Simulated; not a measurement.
Rows from a G0W0 calculation on CaH2O2 (Portlandite) (G0W0 on PBEsol, plane waves, PAW; 6×6×4 mesh, 163 empty bands, screening to 120 eV, plasmon pole), in eV. Spin-orbit coupling is left out.

| row | Σx | Σc | Vxc | Z |
| --- | --- | --- | --- | --- |
| A | -26.14 | 4.45 | -20.23 | 0.79 |
| B | -7.78 | -4.68 | -15.01 | 0.85 |
| C | -6.17 | -3.36 | -10.58 | 0.86 |

Question: Which rows are filled states and which are empty ones, and how can one tell?

Filled: A. Empty: B and C. The sign of Σc tells: for a filled state bare exchange, which holds its interaction with itself, lies below Vxc (Σx − Vxc is -5.9 eV or lower here) and screening gives part back as a positive Σc. For an empty state Σx lies above Vxc (+4.4 eV or more) and the Coulomb hole leaves Σc negative.

Run time: 33 s on 1 × NVIDIA H100 80GB HBM3 (shared by up to 6 runs) with 3 threads of AMD EPYC 7R13 (Zen 3), shared host (G0W0, PBEsol, CaH2O2, 5 atoms, k-mesh 6×6×4, cutoff 420 eV, 163 empty bands, screening cutoff 120 eV, plasmon pole).

[Runs of the session that timed out or met a known fault of the program may be left out.]

[Cells called generated may have been cut or substituted from an entry of the Crystallography Open Database or the Materials Project.]

[Hosts, paths, dates, database ids (printed as entryN), source tags and the programs' standing remarks are cut or masked in the printed files.]
